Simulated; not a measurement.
## Sr2YbRuO6: parallel and opposed starts

Wanted: the moments of Sr2YbRuO6 and the energy of each order that was tried.

Method: PBEsol with U = 2 eV on Ru d and U = 6 eV on Yb f; plane-wave spin-polarised DFT, collinear, default PAW files, self-consistent single point.

The experiments to compare with:

“Investigation of the magnetic ground state of the ordered double perovskite Sr2YbRuO6: a tale of two transitions” (2020, arxiv:2002.10985) reports for Sr2YbRuO6, monoclinic ordered double perovskite, by neutron powder diffraction (polycrystalline, solid-state reaction, 2 K): moment (ordered Ru5+ moment) 2.1 ± 0.01 μB.

Most raw output is cut from this account.

## Step 1: The structure

It takes space group P2_1/c (No. 14, monoclinic). The conventional cell has a = 5.779 Å, b = 5.862 Å, c = 9.999 Å, α = 90.00°, β = 124.91°, γ = 90.00°. Nearest to Sr lie 8 O at 2.53 to 2.90 Å. Yb has 6 O at 2.26 to 2.28 Å nearest. Ru has 6 O at 1.94 to 1.95 Å nearest. Nearest to O lie 1 Ru at 1.95 Å and 1 Yb at 2.28 Å and 3 Sr at 2.56 to 2.87 Å. Nearest to O lie 1 Ru at 1.94 Å and 1 Yb at 2.26 Å and 2 Sr at 2.53 to 2.62 Å. Nearest to O lie 1 Ru at 1.95 Å and 1 Yb at 2.26 Å and 3 Sr at 2.55 to 2.90 Å. Farther neighbours and most contacts between anions are not listed.

## Step 2: Start 1: ferro ++++

The density is converged from the given moments; the state reached depends on that start.

All moments start parallel, the simplest order.

input.yaml reads:

```yaml
crystal:
  lattice:
    - [5.778997, 0.0, 0.0]
    - [0.0, 5.861988, 0.0]
    - [-5.722525, 0.0, 8.199313]
  atoms:
    - { symbol: Sr, position: [0.758859, 0.542114, 0.249842] }
    - { symbol: Sr, position: [0.241141, 0.042114, 0.250158] }
    - { symbol: Sr, position: [0.758859, 0.957886, 0.749842] }
    - { symbol: Sr, position: [0.241141, 0.457886, 0.750158] }
    - { symbol: Yb, position: [0.5, 0.0, 0.0], spin: 1.0 }
    - { symbol: Yb, position: [0.5, 0.5, 0.5], spin: 1.0 }
    - { symbol: Ru, position: [0.0, 0.5, 0.0], spin: 2.0 }
    - { symbol: Ru, position: [0.0, 0.0, 0.5], spin: 2.0 }
    - { symbol: O, position: [0.853236, 0.730416, 0.542722] }
    - { symbol: O, position: [0.306285, 0.020437, 0.730007] }
    - { symbol: O, position: [0.693715, 0.520437, 0.769993] }
    - { symbol: O, position: [0.693715, 0.979563, 0.269993] }
    - { symbol: O, position: [0.146764, 0.269584, 0.457278] }
    - { symbol: O, position: [0.771316, 0.193704, 0.53979] }
    - { symbol: O, position: [0.228684, 0.693704, 0.96021] }
    - { symbol: O, position: [0.853236, 0.769584, 0.042722] }
    - { symbol: O, position: [0.306285, 0.479563, 0.230007] }
    - { symbol: O, position: [0.146764, 0.230416, 0.957278] }
    - { symbol: O, position: [0.771316, 0.306296, 0.03979] }
    - { symbol: O, position: [0.228684, 0.806296, 0.46021] }
magnetization:
  spin_polarized: true
kpoints:
  mp_grid: { grid: [6, 6, 4] }
hamiltonian:
  xc: pbesol
  hubbard:
    sites:
      - { species: Ru, l: d, u_eff: 2.0 }
      - { species: Yb, l: f, u_eff: 6.0 }
scf:
  occupations: { method: fermi_dirac, width: 0.1 }
checkpoint:
  write: ground.run
  compress: false
  write_wavefunctions: false
  write_every: 100000
```

The run is started by

```console
> dft run input.yaml --threads 32 --pin off --max-ram 143360MiB --backend cuda --events-out ev --progress --plain --runs-dir out
```

Wall time 48 s (1 × NVIDIA GB200 with 32 threads of Arm Neoverse V2, shared host); peak memory 6.5 GiB.

Site moment by atom:

```csv
atom,site moment (μB)
Sr1,0.01
Sr2,0.01
Sr3,0.01
Sr4,0.01
Yb5,0.97
Yb6,0.97
Ru7,1.52
Ru8,1.52
O9,0.12
O10,0.12
O11,0.12
O12,0.12
O13,0.12
O14,0.12
O15,0.12
O16,0.12
O17,0.12
O18,0.12
O19,0.12
O20,0.12
```

The run ends ferromagnetic, with moments up to 1.52 μB.

## Step 3: Start 2: antiferro +−−+

Now an order with opposed moments, at the same cutoff and smearing.

To compare like with like, the orbital state of the lowest run so far is carried over.

input.yaml reads:

```yaml
crystal:
  lattice:
    - [5.778997, 0.0, 0.0]
    - [0.0, 5.861988, 0.0]
    - [-5.722525, 0.0, 8.199313]
  atoms:
    - { symbol: Sr, position: [0.758859, 0.542114, 0.249842] }
    - { symbol: Sr, position: [0.241141, 0.042114, 0.250158] }
    - { symbol: Sr, position: [0.758859, 0.957886, 0.749842] }
    - { symbol: Sr, position: [0.241141, 0.457886, 0.750158] }
    - { symbol: Yb, position: [0.5, 0.0, 0.0], spin: 1.0 }
    - { symbol: Yb, position: [0.5, 0.5, 0.5], spin: -1.0 }
    - { symbol: Ru, position: [0.0, 0.5, 0.0], spin: -2.0 }
    - { symbol: Ru, position: [0.0, 0.0, 0.5], spin: 2.0 }
    - { symbol: O, position: [0.853236, 0.730416, 0.542722] }
    - { symbol: O, position: [0.306285, 0.020437, 0.730007] }
    - { symbol: O, position: [0.693715, 0.520437, 0.769993] }
    - { symbol: O, position: [0.693715, 0.979563, 0.269993] }
    - { symbol: O, position: [0.146764, 0.269584, 0.457278] }
    - { symbol: O, position: [0.771316, 0.193704, 0.53979] }
    - { symbol: O, position: [0.228684, 0.693704, 0.96021] }
    - { symbol: O, position: [0.853236, 0.769584, 0.042722] }
    - { symbol: O, position: [0.306285, 0.479563, 0.230007] }
    - { symbol: O, position: [0.146764, 0.230416, 0.957278] }
    - { symbol: O, position: [0.771316, 0.306296, 0.03979] }
    - { symbol: O, position: [0.228684, 0.806296, 0.46021] }
magnetization:
  spin_polarized: true
kpoints:
  mp_grid: { grid: [6, 6, 4] }
hamiltonian:
  xc: pbesol
  hubbard:
    occupation_matrices:
      a4_more:
        matrix:
          - [0.9974, -0.0001, -0.0002, -0.0001, -0.0001, 0.0, 0.0003]
          - [-0.0001, 0.9976, -0.0001, -0.0001, -0.0001, -0.0001, 0.0]
          - [-0.0002, -0.0001, 0.9975, 0.0, -0.0002, -0.0002, 0.0003]
          - [-0.0001, -0.0001, 0.0, 0.998, 0.0, 0.0, 0.0]
          - [-0.0001, -0.0001, -0.0002, 0.0, 0.9976, -0.0001, 0.0002]
          - [0.0, -0.0001, -0.0002, 0.0, -0.0001, 0.9976, 0.0001]
          - [0.0003, 0.0, 0.0003, 0.0, 0.0002, 0.0001, 0.9974]
      a4_less:
        matrix:
          - [0.7403, -0.0619, -0.2509, -0.0366, -0.127, -0.0972, 0.2875]
          - [-0.0619, 0.9828, -0.0603, -0.0088, -0.0306, -0.0236, 0.069]
          - [-0.2509, -0.0603, 0.7528, -0.0357, -0.1241, -0.0951, 0.2808]
          - [-0.0366, -0.0088, -0.0357, 0.9928, -0.0181, -0.0138, 0.0409]
          - [-0.127, -0.0306, -0.1241, -0.0181, 0.935, -0.0481, 0.1422]
          - [-0.0972, -0.0236, -0.0951, -0.0138, -0.0481, 0.9607, 0.1088]
          - [0.2875, 0.069, 0.2808, 0.0409, 0.1422, 0.1088, 0.6761]
      a5_more:
        matrix:
          - [0.9974, -0.0001, 0.0002, -0.0001, 0.0001, 0.0, -0.0003]
          - [-0.0001, 0.9976, 0.0001, -0.0001, 0.0001, -0.0001, 0.0]
          - [0.0002, 0.0001, 0.9975, 0.0, -0.0002, 0.0002, 0.0003]
          - [-0.0001, -0.0001, 0.0, 0.998, 0.0, 0.0, 0.0]
          - [0.0001, 0.0001, -0.0002, 0.0, 0.9976, 0.0001, 0.0002]
          - [0.0, -0.0001, 0.0002, 0.0, 0.0001, 0.9976, -0.0001]
          - [-0.0003, 0.0, 0.0003, 0.0, 0.0002, -0.0001, 0.9974]
      a5_less:
        matrix:
          - [0.7403, -0.0619, 0.2509, -0.0366, 0.127, -0.0972, -0.2875]
          - [-0.0619, 0.9828, 0.0603, -0.0088, 0.0306, -0.0236, -0.069]
          - [0.2509, 0.0603, 0.7528, 0.0357, -0.1241, 0.0951, 0.2808]
          - [-0.0366, -0.0088, 0.0357, 0.9928, 0.0181, -0.0138, -0.0409]
          - [0.127, 0.0306, -0.1241, 0.0181, 0.935, 0.0481, 0.1422]
          - [-0.0972, -0.0236, 0.0951, -0.0138, 0.0481, 0.9607, -0.1088]
          - [-0.2875, -0.069, 0.2808, -0.0409, 0.1422, -0.1088, 0.6761]
      a6_more:
        matrix:
          - [0.5831, 0.1713, -0.0409, -0.0184, 0.0121]
          - [0.1713, 0.9123, 0.0145, 0.0036, -0.0181]
          - [-0.0409, 0.0145, 0.9531, -0.0374, -0.1038]
          - [-0.0184, 0.0036, -0.0374, 0.9379, -0.1369]
          - [0.0121, -0.0181, -0.1038, -0.1369, 0.5797]
      a6_less:
        matrix:
          - [0.4458, -0.0213, 0.005, 0.004, -0.0021]
          - [-0.0213, 0.3891, -0.0038, 0.0008, 0.0018]
          - [0.005, -0.0038, 0.3911, -0.0063, 0.0154]
          - [0.004, 0.0008, -0.0063, 0.3885, 0.019]
          - [-0.0021, 0.0018, 0.0154, 0.019, 0.4452]
      a7_more:
        matrix:
          - [0.5831, 0.1713, 0.0409, -0.0184, -0.0121]
          - [0.1713, 0.9123, -0.0145, 0.0036, 0.0181]
          - [0.0409, -0.0145, 0.9531, 0.0374, -0.1038]
          - [-0.0184, 0.0036, 0.0374, 0.9379, 0.1369]
          - [-0.0121, 0.0181, -0.1038, 0.1369, 0.5797]
      a7_less:
        matrix:
          - [0.4458, -0.0213, -0.005, 0.004, 0.0021]
          - [-0.0213, 0.3891, 0.0038, 0.0008, -0.0018]
          - [-0.005, 0.0038, 0.3911, 0.0063, 0.0154]
          - [0.004, 0.0008, 0.0063, 0.3885, -0.019]
          - [0.0021, -0.0018, 0.0154, -0.019, 0.4452]
    sites:
      - { site: 4, l: f, u_eff: 6.0, starting_ns: [{ spin: up, occupation_matrix: a4_more }, { spin: down, occupation_matrix: a4_less }] }
      - { site: 5, l: f, u_eff: 6.0, starting_ns: [{ spin: up, occupation_matrix: a5_less }, { spin: down, occupation_matrix: a5_more }] }
      - { site: 6, l: d, u_eff: 2.0, starting_ns: [{ spin: up, occupation_matrix: a6_less }, { spin: down, occupation_matrix: a6_more }] }
      - { site: 7, l: d, u_eff: 2.0, starting_ns: [{ spin: up, occupation_matrix: a7_more }, { spin: down, occupation_matrix: a7_less }] }
scf:
  occupations: { method: fermi_dirac, width: 0.1 }
  lower_state_search: "off"
checkpoint:
  write: ground.run
  compress: false
  write_wavefunctions: false
  write_every: 100000
```

Wall time 11 s (1 × NVIDIA GB200 with 32 threads); peak memory 1.9 GiB.

Site moment by atom:

```csv
atom,site moment (μB)
Sr1,0.00
Sr2,0.00
Sr3,0.00
Sr4,0.00
Yb5,0.95
Yb6,-0.95
Ru7,-1.48
Ru8,1.48
O9,0.10
O10,0.10
O11,-0.10
O12,0.10
O13,0.10
O14,0.10
O15,-0.10
O16,-0.10
O17,-0.10
O18,-0.10
O19,-0.10
O20,0.10
```

The run ends antiferromagnetic, with moments up to 1.48 μB, 4.95 meV an atom below the first run in free energy.

## Step 4: Run 3 (antiferro q=(1/2,1/2,1/2) +−+−−++−)

Wavevectors q are in fractions of the reciprocal vectors of the first cell as typed.

To compare like with like, the orbital state of the lowest run so far is carried over.

The cell is doubled to 40 atoms to hold this order.

input.yaml reads:

```yaml
crystal:
  lattice:
    - [11.557994, 0.0, 0.0]
    - [5.778997, 5.861988, 0.0]
    - [0.056472, 0.0, 8.199313]
  atoms:
    - { symbol: Sr, position: [0.9834515, 0.542114, 0.249842] }
    - { symbol: Sr, position: [0.4834515, 0.542114, 0.249842] }
    - { symbol: Sr, position: [0.9744345, 0.042114, 0.250158] }
    - { symbol: Sr, position: [0.4744345, 0.042114, 0.250158] }
    - { symbol: Sr, position: [0.5255655, 0.957886, 0.749842] }
    - { symbol: Sr, position: [0.0255655, 0.957886, 0.749842] }
    - { symbol: Sr, position: [0.5165485, 0.457886, 0.750158] }
    - { symbol: Sr, position: [0.0165485, 0.457886, 0.750158] }
[... 28 atom lines left out ...]
    - { symbol: O, position: [0.212615, 0.306296, 0.03979] }
    - { symbol: O, position: [0.712615, 0.306296, 0.03979] }
    - { symbol: O, position: [0.481089, 0.806296, 0.46021] }
    - { symbol: O, position: [0.981089, 0.806296, 0.46021] }
magnetization:
  spin_polarized: true
kpoints:
  mp_grid: { grid: [4, 5, 4] }
hamiltonian:
  xc: pbesol
  hubbard:
    occupation_matrices:
      a4_more:
        matrix:
          - [0.9973, -0.0002, -0.0002, -0.0001, -0.0001, 0.0, 0.0002]
          - [-0.0002, 0.9975, -0.0001, -0.0001, -0.0001, -0.0001, 0.0]
          - [-0.0002, -0.0001, 0.9974, -0.0001, -0.0001, -0.0001, 0.0003]
          - [-0.0001, -0.0001, -0.0001, 0.998, 0.0, 0.0, 0.0001]
          - [-0.0001, -0.0001, -0.0001, 0.0, 0.9976, 0.0, 0.0002]
          - [0.0, -0.0001, -0.0001, 0.0, 0.0, 0.9974, 0.0]
          - [0.0002, 0.0, 0.0003, 0.0001, 0.0002, 0.0, 0.9972]
      a4_less:
        matrix:
          - [0.7383, -0.0579, -0.2534, -0.043, -0.1099, -0.0763, 0.2974]
          - [-0.0579, 0.9849, -0.0566, -0.0096, -0.0246, -0.0172, 0.0663]
          - [-0.2534, -0.0566, 0.7499, -0.0419, -0.1076, -0.0749, 0.2908]
          - [-0.043, -0.0096, -0.0419, 0.9909, -0.0182, -0.0126, 0.0492]
          - [-0.1099, -0.0246, -0.1076, -0.0182, 0.9513, -0.0325, 0.1261]
          - [-0.0763, -0.0172, -0.0749, -0.0126, -0.0325, 0.9753, 0.0877]
          - [0.2974, 0.0663, 0.2908, 0.0492, 0.1261, 0.0877, 0.6569]
      a5_more:
        matrix:
          - [0.9973, -0.0002, 0.0002, -0.0001, 0.0001, 0.0, -0.0002]
          - [-0.0002, 0.9975, 0.0001, -0.0001, 0.0001, -0.0001, 0.0]
          - [0.0002, 0.0001, 0.9974, 0.0001, -0.0001, 0.0001, 0.0003]
          - [-0.0001, -0.0001, 0.0001, 0.998, 0.0, 0.0, -0.0001]
          - [0.0001, 0.0001, -0.0001, 0.0, 0.9976, 0.0, 0.0002]
          - [0.0, -0.0001, 0.0001, 0.0, 0.0, 0.9974, 0.0]
          - [-0.0002, 0.0, 0.0003, -0.0001, 0.0002, 0.0, 0.9972]
      a5_less:
        matrix:
          - [0.7383, -0.0579, 0.2534, -0.0429, 0.1099, -0.0764, -0.2974]
          - [-0.0579, 0.9849, 0.0566, -0.0096, 0.0246, -0.0172, -0.0663]
          - [0.2534, 0.0566, 0.7499, 0.0419, -0.1077, 0.0749, 0.2908]
          - [-0.0429, -0.0096, 0.0419, 0.9909, 0.0182, -0.0127, -0.0492]
          - [0.1099, 0.0246, -0.1077, 0.0182, 0.9512, 0.0326, 0.1262]
          - [-0.0764, -0.0172, 0.0749, -0.0127, 0.0326, 0.9753, -0.0877]
          - [-0.2974, -0.0663, 0.2908, -0.0492, 0.1262, -0.0877, 0.657]
      a6_more:
        matrix:
          - [0.5822, 0.1717, -0.0413, -0.019, 0.012]
          - [0.1717, 0.9069, 0.0144, 0.0028, -0.0174]
          - [-0.0413, 0.0144, 0.949, -0.0375, -0.1043]
          - [-0.019, 0.0028, -0.0375, 0.9363, -0.1359]
          - [0.012, -0.0174, -0.1043, -0.1359, 0.5777]
      a6_less:
        matrix:
          - [0.4489, -0.0157, 0.0038, 0.0042, -0.0012]
          - [-0.0157, 0.3971, -0.0031, 0.0007, 0.0012]
          - [0.0038, -0.0031, 0.4018, -0.0086, 0.012]
          - [0.0042, 0.0007, -0.0086, 0.3894, 0.0199]
          - [-0.0012, 0.0012, 0.012, 0.0199, 0.4461]
      a7_more:
        matrix:
          - [0.5822, 0.1717, 0.0413, -0.019, -0.012]
          - [0.1717, 0.9069, -0.0144, 0.0028, 0.0174]
          - [0.0413, -0.0144, 0.949, 0.0375, -0.1043]
          - [-0.019, 0.0028, 0.0375, 0.9363, 0.1359]
          - [-0.012, 0.0174, -0.1043, 0.1359, 0.5777]
      a7_less:
        matrix:
          - [0.4489, -0.0157, -0.0038, 0.0042, 0.0012]
          - [-0.0157, 0.3971, 0.0031, 0.0007, -0.0012]
          - [-0.0038, 0.0031, 0.4018, 0.0086, 0.012]
          - [0.0042, 0.0007, 0.0086, 0.3894, -0.0199]
          - [0.0012, -0.0012, 0.012, -0.0199, 0.4461]
    sites:
      - { site: 8, l: f, u_eff: 6.0, starting_ns: [{ spin: up, occupation_matrix: a4_more }, { spin: down, occupation_matrix: a4_less }] }
      - { site: 9, l: f, u_eff: 6.0, starting_ns: [{ spin: up, occupation_matrix: a4_less }, { spin: down, occupation_matrix: a4_more }] }
      - { site: 10, l: f, u_eff: 6.0, starting_ns: [{ spin: up, occupation_matrix: a5_more }, { spin: down, occupation_matrix: a5_less }] }
      - { site: 11, l: f, u_eff: 6.0, starting_ns: [{ spin: up, occupation_matrix: a5_less }, { spin: down, occupation_matrix: a5_more }] }
      - { site: 12, l: d, u_eff: 2.0, starting_ns: [{ spin: up, occupation_matrix: a6_less }, { spin: down, occupation_matrix: a6_more }] }
      - { site: 13, l: d, u_eff: 2.0, starting_ns: [{ spin: up, occupation_matrix: a6_more }, { spin: down, occupation_matrix: a6_less }] }
      - { site: 14, l: d, u_eff: 2.0, starting_ns: [{ spin: up, occupation_matrix: a7_more }, { spin: down, occupation_matrix: a7_less }] }
      - { site: 15, l: d, u_eff: 2.0, starting_ns: [{ spin: up, occupation_matrix: a7_less }, { spin: down, occupation_matrix: a7_more }] }
scf:
  occupations: { method: fermi_dirac, width: 0.1 }
  lower_state_search: "off"
checkpoint:
  write: ground.run
  compress: false
  write_wavefunctions: false
  write_every: 100000
```

Elapsed: 3.7 min, on 1 × NVIDIA GB200 with 32 threads; peak memory 11 GiB.

Residual by cycle:

cycle, log10 residual and a bar from the least value:
```
        1        2.0 ##############################
        6       -1.1 ####################
       11       -2.7 ###############
       17       -4.9 ########
       22       -5.8 ######
       27       -6.9 ##
       32       -5.0 ########
       37       -6.0 #####
       42       -6.4 ####
       48       -5.6 ######
       53       -3.7 ############
       58       -7.6
```

The run was cut off at its time limit.

After 58 cycles the residual stands at 2.3e-8.

The program's message: “Error: SIGINT received: cancelled by the caller after 58 completed SCF iterations”

(Continued in part 2 of 2.)

[Logs and program files are shortened in this print: banners, set-up blocks, solver, clock and traceback lines can be left out without a mark of their own.]

[Logs are printed without paths, hosts, clocks, repeated set-up lines and the standing remarks that a program may print on its own settings, such as how far it seeks lower states.]

[Hosts, paths, dates, database ids (printed as entryN), source tags and the programs' standing remarks are cut or masked in the printed files.]

[Where a cell is said to come from a database of computed structures, the database is the Materials Project.]
